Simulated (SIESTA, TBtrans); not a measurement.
# Transport through point contact of two Ag(111) tips, apexes (Ag and Ag) 2.93 Å apart as built, 3 x 3 cell (relaxed at zero bias, lead layers held), part 3 of 3

The experiment to be met: in break junctions of the monovalent metals, Ag among them, the last plateau before tunnelling lies close to 1 G0 and is taken as a one-atom contact (Quantum properties of atomic-sized conductors (review, 2002), arXiv cond-mat/0208239). A study of how the conductance of point contact of two Ag(111) tips, apexes (Ag and Ag) 2.93 Å apart as built, 3 x 3 cell (relaxed at zero bias, lead layers held) changes with the level of theory. The current runs along the third cell vector; the first and last atoms are layers of the leads.

SIESTA 5.4.2 and TBtrans 5.4.2; PBE, numerical atomic orbitals (SZP), PseudoDojo norm-conserving files converted to PSML; other levels are named step by step (the session's first sound run).

So far, transmission at the Fermi level: step 5 (transmission at zero bias, case PBE, SZP, periodic) 0.860; step 7 (case basis SZ) 0.782. Also open channels of the lead: step 5 7.69.

### Step 8. Self-consistent junction, 0 V, case functional LDA

This step: LDA, numerical atomic orbitals (SZP), PseudoDojo norm-conserving files converted to PSML; periodic run of the junction (SIESTA 5.4.2).

Changed here: functional LDA. The functional moves the levels of the channel against the Fermi level. The electrode was run again at this level first.

The input, DEV.fdf:

```
SystemLabel DEV
NumberOfAtoms 71
NumberOfSpecies 1
%block ChemicalSpeciesLabel
  1 47 Ag
%endblock ChemicalSpeciesLabel
LatticeConstant 1.0 Ang
%block LatticeVectors
  8.803479 0.000000 0.000000
  4.401740 7.624037 0.000000
  0.000000 0.000000 26.650436
%endblock LatticeVectors
AtomicCoordinatesFormat Ang
%block AtomicCoordinatesAndAtomicSpecies
  0.000000 0.000000 1.198002 1
  1.467247 2.541346 1.198002 1
  2.934493 5.082691 1.198002 1
  2.934493 0.000000 1.198002 1
  4.401740 2.541346 1.198002 1
  5.868986 5.082691 1.198002 1
  5.868986 0.000000 1.198002 1
  7.336233 2.541346 1.198002 1
  8.803479 5.082691 1.198002 1
  1.467247 0.847115 3.594005 1
  2.934493 3.388461 3.594005 1
  4.401740 5.929806 3.594005 1
  4.401740 0.847115 3.594005 1
  5.868986 3.388461 3.594005 1
  7.336233 5.929806 3.594005 1
  7.336233 0.847115 3.594005 1
  8.803479 3.388461 3.594005 1
  10.270726 5.929806 3.594005 1
  2.934493 1.694230 5.990009 1
  4.401740 4.235576 5.990009 1
  5.868986 6.776922 5.990009 1
  5.868986 1.694230 5.990009 1
  7.336233 4.235576 5.990009 1
  8.803479 6.776922 5.990009 1
  8.803479 1.694230 5.990009 1
  10.270726 4.235576 5.990009 1
  11.737973 6.776922 5.990009 1
  4.478704 2.585781 8.213540 1
  7.259247 2.585716 8.213427 1
  5.868920 4.993834 8.213426 1
  5.868923 3.388425 10.521190 1
  5.868898 3.388408 13.724060 1
  4.481887 2.587618 16.038935 1
  7.255977 2.587527 16.038992 1
  5.868865 4.990085 16.038987 1
  2.934493 1.694230 18.264423 1
  4.401740 4.235576 18.264423 1
  5.868986 6.776922 18.264423 1
  5.868986 1.694230 18.264423 1
  7.336233 4.235576 18.264423 1
  8.803479 6.776922 18.264423 1
  8.803479 1.694230 18.264423 1
  10.270726 4.235576 18.264423 1
  11.737973 6.776922 18.264423 1
  0.000000 0.000000 20.660427 1
  1.467247 2.541346 20.660427 1
  2.934493 5.082691 20.660427 1
  2.934493 0.000000 20.660427 1
  4.401740 2.541346 20.660427 1
  5.868986 5.082691 20.660427 1
  5.868986 0.000000 20.660427 1
  7.336233 2.541346 20.660427 1
  8.803479 5.082691 20.660427 1
  1.467247 0.847115 23.056430 1
  2.934493 3.388461 23.056430 1
  4.401740 5.929806 23.056430 1
  4.401740 0.847115 23.056430 1
  5.868986 3.388461 23.056430 1
  7.336233 5.929806 23.056430 1
  7.336233 0.847115 23.056430 1
  8.803479 3.388461 23.056430 1
  10.270726 5.929806 23.056430 1
  2.934493 1.694230 25.452434 1
  4.401740 4.235576 25.452434 1
  5.868986 6.776922 25.452434 1
  5.868986 1.694230 25.452434 1
  7.336233 4.235576 25.452434 1
  8.803479 6.776922 25.452434 1
  8.803479 1.694230 25.452434 1
  10.270726 4.235576 25.452434 1
  11.737973 6.776922 25.452434 1
%endblock AtomicCoordinatesAndAtomicSpecies
XC.Functional LDA
XC.Authors PW92
PAO.BasisSize SZP
PAO.EnergyShift 0.01 Ry
PAO.SplitNorm 0.15
Mesh.Cutoff 250 Ry
ElectronicTemperature 300 K
Spin non-polarized
MaxSCFIterations 200
SCF.MustConverge true
SCF.DM.Tolerance 0.0001
SCF.H.Tolerance 0.001 eV
SCF.Mixer.Method Pulay
SCF.Mixer.Weight 0.05
SCF.Mixer.History 10
WriteMullikenPop 1
%block kgrid.MonkhorstPack
  3 0 0 0.0
  0 3 0 0.0
  0 0 1 0.0
%endblock kgrid.MonkhorstPack
%block TS.Elecs
  Left
  Right
%endblock TS.Elecs
%block TS.Elec.Left
  HS ELEC.TSHS
  chemical-potential Left
  semi-inf-direction -A3
  electrode-position 1
  bulk false
  Eta 0.0001 eV
  Out-of-core true
  tbt.Out-of-core false
%endblock TS.Elec.Left
%block TS.Elec.Right
  HS ELEC.TSHS
  chemical-potential Right
  semi-inf-direction +A3
  electrode-position end -1
  bulk false
  Eta 0.0001 eV
  Out-of-core true
  tbt.Out-of-core false
%endblock TS.Elec.Right
%block TS.ChemPots
  Left
  Right
%endblock TS.ChemPots
%block TS.ChemPot.Left
  mu V/2
  contour.eq
    begin
      C-Left
      T-Left
    end
%endblock TS.ChemPot.Left
%block TS.Contour.C-Left
  part circle
  from -110.0 eV + V/2 to -10 kT + V/2
  points 40
  method g-legendre
%endblock TS.Contour.C-Left
%block TS.Contour.T-Left
  part tail
  from prev to inf
  points 10
  method g-fermi
%endblock TS.Contour.T-Left
%block TS.ChemPot.Right
  mu -V/2
  contour.eq
    begin
      C-Right
      T-Right
    end
%endblock TS.ChemPot.Right
%block TS.Contour.C-Right
  part circle
  from -110.0 eV - V/2 to -10 kT - V/2
  points 40
  method g-legendre
%endblock TS.Contour.C-Right
%block TS.Contour.T-Right
  part tail
  from prev to inf
  points 10
  method g-fermi
%endblock TS.Contour.T-Right
TS.Elecs.Neglect.Principal true
TS.Contours.Eq.Pole 2.5 eV
%block TS.Contours.nEq
  neq
%endblock TS.Contours.nEq
%block TS.Contour.nEq.neq
  part line
  from -|V|/2 - 5 kT to |V|/2 + 5 kT
  delta 0.02 eV
  method mid-rule
%endblock TS.Contour.nEq.neq
SaveElectrostaticPotential true
DM.UseSaveDM true
SolutionMethod diagon
TS.HS.Save true
```

Launch:

```
$ OMP_NUM_THREADS=1 mpirun -n 8 siesta DEV.fdf > lda.scf0.out
```

The log of the run:

```text
[...]
initatomlists: Number of atoms, orbitals, and projectors:     71   923  1278
siesta: k-grid: Number of k-points = 5
Attempting to read DM from file... Failed...
InitMesh: MESH = 80 x 80 x 256 = 1638400
[...]
iscf     Eharris(eV)        E_KS(eV)     FreeEng(eV)     dDmax    Ef(eV) dHmax(eV)
[...]
scf:   18  -299310.899456  -299310.899504  -299310.937160  0.000264 -2.959035  0.002990
   scf:   19  -299310.899477  -299310.899491  -299310.937164  0.000061 -2.959162  0.002735
   scf:   20  -299310.899469  -299310.899480  -299310.937166  0.000042 -2.959315  0.002129
   scf:   21  -299310.899454  -299310.899467  -299310.937167  0.000031 -2.959464  0.000861
[...]
SCF Convergence by DM+H criterion
max |DM_out - DM_in|         :     0.0000311387
max |H_out - H_in|      (eV) :     0.0008613521
SCF cycle converged after 21 iterations
siesta:         Total = -299310.899467
siesta:         Fermi =      -2.959464
dhscf: Vacuum level (max, mean) =    1.198214    0.970694 eV
Job completed
```

Run time: 96 s. Hardware: 8 MPI ranks of Arm Neoverse V1, shared host; peak memory 1.9 GiB.

The largest force on an atom between the electrode layers is 0.87 eV/Å; atoms there that the relaxation held count too.

### Step 9. T(E) at 0 V, case functional LDA

This step: LDA, numerical atomic orbitals (SZP), PseudoDojo norm-conserving files converted to PSML; Hamiltonian of the periodic cell between leads' self-energies (TBtrans 5.4.2).

The input, TBT.fdf:

```
TS.Voltage 0 eV
TBT.HS DEV.TSHS
%block TBT.k
  4 0 0 0.0
  0 4 0 0.0
  0 0 1 0.0
%endblock TBT.k
%block TBT.Contour.line
  from -0.62 eV to 0.62 eV
  delta 0.04 eV
  method mid-rule
%endblock TBT.Contour.line
TBT.T.Bulk true
TBT.DOS.Gf true
TBT.T.Eig 5
TBT.Elecs.Eta 0.0001 eV
%include DEV.fdf
```

Launch:

```
$ OMP_NUM_THREADS=1 mpirun -n 8 tbtrans TBT.fdf > lda.tbt0.out
```

The log of the run:

```text
[set-up: chosen lines alone; mixer, timer, moment and ruler lines and repeats of a warning are left out throughout]
                           *  WELCOME TO TBtrans  *
reinit: Reading from file TBT.fdf
reinit: System Label: DEV
tbt: Number of transport k-points = 10
tbt: Electronic temperature (reference)             =  300.0000 K
tbt: No applied bias
tbt:           >> Electrodes <<
tbt: >> Left
tbt:   Chemical shift                               =    0.000000 eV
tbt:   Electronic temperature                       =  300.000000 K
[...]
tbt:   Electronic temperature                       =  300.000000 K
tbt:   Electrode self-energy imaginary Eta          =  0.1000E-03 eV
ts:              >> TBtrans contour <<
 Left principal cell is perfect!
 Right principal cell is perfect!
Region (17): [A]-device
  [ 28 -- 44 ]
  [ 1 -- 27 ]
  [ 28 -- 31 ]
  [ 45 -- 71 ]
  [ 32 -- 44 ]
Region (2): [TRI] device region
tbt: [memory] sum of electrode and sparse: 29.218 MB
tbt: Estimated file size of DEV.TBT.nc: 1.111 MB
[...]
Currents (ensure entire Fermi function window):
Left -> Right, V [V] / I [A]:  0.00000     V /  0.00000     A
Left -> Right, V [V] / P [W]:  0.00000     V /  0.00000     W
```

It took 3.4 min on 8 MPI ranks; peak memory 0.79 GiB.

One spin. The transmission by energy, zero at the Fermi level:

| energy (eV) | transmission |
| --- | --- |
| -0.600 | 0.590 |
| -0.560 | 0.615 |
| -0.520 | 0.641 |
| -0.480 | 0.668 |
| -0.440 | 0.694 |
| -0.400 | 0.720 |
| -0.360 | 0.745 |
| -0.320 | 0.745 |
| -0.280 | 0.742 |
| -0.240 | 0.755 |
| -0.200 | 0.772 |
| -0.160 | 0.792 |
| -0.120 | 0.831 |
| -0.080 | 0.846 |
| -0.040 | 0.843 |
| 0.000 | 0.855 |
| 0.040 | 0.867 |
| 0.080 | 0.877 |
| 0.120 | 0.878 |
| 0.160 | 0.842 |
| 0.200 | 0.801 |
| 0.240 | 0.887 |
| 0.280 | 0.747 |
| 0.320 | 0.681 |
| 0.360 | 0.659 |
| 0.400 | 0.654 |
| 0.440 | 0.655 |
| 0.480 | 0.660 |
| 0.520 | 0.667 |
| 0.560 | 0.676 |
| 0.600 | 0.686 |

The conductance is 0.856 G0, 0.67 % under that of the case PBE, SZP, periodic. At the Fermi level one eigenchannel carries it, with T = 0.85 (means over the transverse mesh).

### Step 10. The ladder of levels

This step: transmission of one junction over levels of basis, functional and code, with cost (SIESTA post-processed).

The levels are set side by side. They share one geometry, unless a row names other leads, so they differ by the settings that each row names.

Times from shared hosts. Ladder, by row:

| level | program | T at E_F, sum over listed spins | conductance (G0) | r.m.s. of T(E) from the first row | core-minutes, all zero-bias steps |
| --- | --- | --- | --- | --- | --- |
| PBE, SZP, periodic | TBtrans | 0.8598 | 0.8615 | 0 | 45.43 |
| basis SZ | TBtrans | 0.7821 | 0.782 | 0.08764 | 20.57 |
| functional LDA | TBtrans | 0.8554 | 0.8557 | 0.01017 | 44.55 |

1e-10 stands for smaller values and for energies where a level's lead has no channel. Transmission against energy, zero at the Fermi level:

| energy (eV) | PBE, SZP, periodic | basis SZ | functional LDA |
| --- | --- | --- | --- |
| -0.600 | 0.603 | 0.731 | 0.590 |
| -0.560 | 0.628 | 0.738 | 0.615 |
| -0.480 | 0.680 | 0.748 | 0.668 |
| -0.440 | 0.706 | 0.752 | 0.694 |
| -0.360 | 0.755 | 0.759 | 0.745 |
| -0.320 | 0.763 | 0.763 | 0.745 |
| -0.240 | 0.763 | 0.769 | 0.755 |
| -0.200 | 0.779 | 0.771 | 0.772 |
| -0.160 | 0.797 | 0.774 | 0.792 |
| -0.080 | 0.872 | 0.778 | 0.846 |
| -0.040 | 0.850 | 0.780 | 0.843 |
| 0.000 | 0.860 | 0.782 | 0.855 |
| 0.040 | 0.871 | 0.784 | 0.867 |
| 0.080 | 0.878 | 0.786 | 0.877 |
| 0.160 | 0.839 | 0.789 | 0.842 |
| 0.200 | 0.792 | 0.791 | 0.801 |
| 0.240 | 0.895 | 0.792 | 0.887 |
| 0.320 | 0.692 | 0.796 | 0.681 |
| 0.360 | 0.668 | 0.797 | 0.659 |
| 0.440 | 0.661 | 0.801 | 0.655 |
| 0.480 | 0.665 | 0.803 | 0.660 |
| 0.560 | 0.680 | 0.806 | 0.676 |
| 0.600 | 0.689 | 0.809 | 0.686 |

### Step 11. Summary of results

```
conductance, PBE, SZP, periodic                                                      : 0.862 G₀
conductance, basis SZ                                                                : 0.782 G₀
conductance, functional LDA                                                          : 0.856 G₀
largest force component left on a free atom in the relaxation shown, at its settings : 0.0319 eV/Å
```

The conductance is 0.862 G0 by PBE, SZP, periodic and spans 0.782 (basis SZ) to 0.862 G0 (PBE, SZP, periodic) over the 3 levels of the ladder counted here; side tests aren't counted. So the choice hardly matters here. Against the experiment, the case PBE, SZP, periodic gives 0.862 G0, which is lower; 0 of the 3 cases fall between 0.9 and 1.05 G0. A histogram averages over many geometries, of which this is one. Among rungs that give a conductance the cost spans 21 to 45 core-minutes on shared hosts, where costs within about 30 % count as alike and the number of cycles enters too; among the ladder's rungs the cheapest within 10 % of the conductance by PBE, SZP, periodic is basis SZ, a match at the Fermi level that need not hold over the whole curve. The lower face lies in the electrode layer itself, so the junction's own Hamiltonian is kept there and the leads enter by their self-energies alone. The transverse mesh and the energy step were not refined, so the conductance is not shown to be converged. After the relaxation the apexes stand 3.20 Å apart. Of the session's 11 records, 2 are not shown: repeated electrode runs and relaxations, cycles of the same form as earlier ones, some side tests of settings, or summaries that rest on unsound runs.

[Logs are printed without paths, hosts, clocks, repeated set-up lines and the standing remarks that a program may print on its own settings, such as how far it seeks lower states.]

[Hosts, paths, dates, database ids (printed as entryN), source tags and the programs' standing remarks are cut or masked in the printed files.]

[The hand estimate by Mott's formula is printed only where it lies within 25 % of the full integral.]
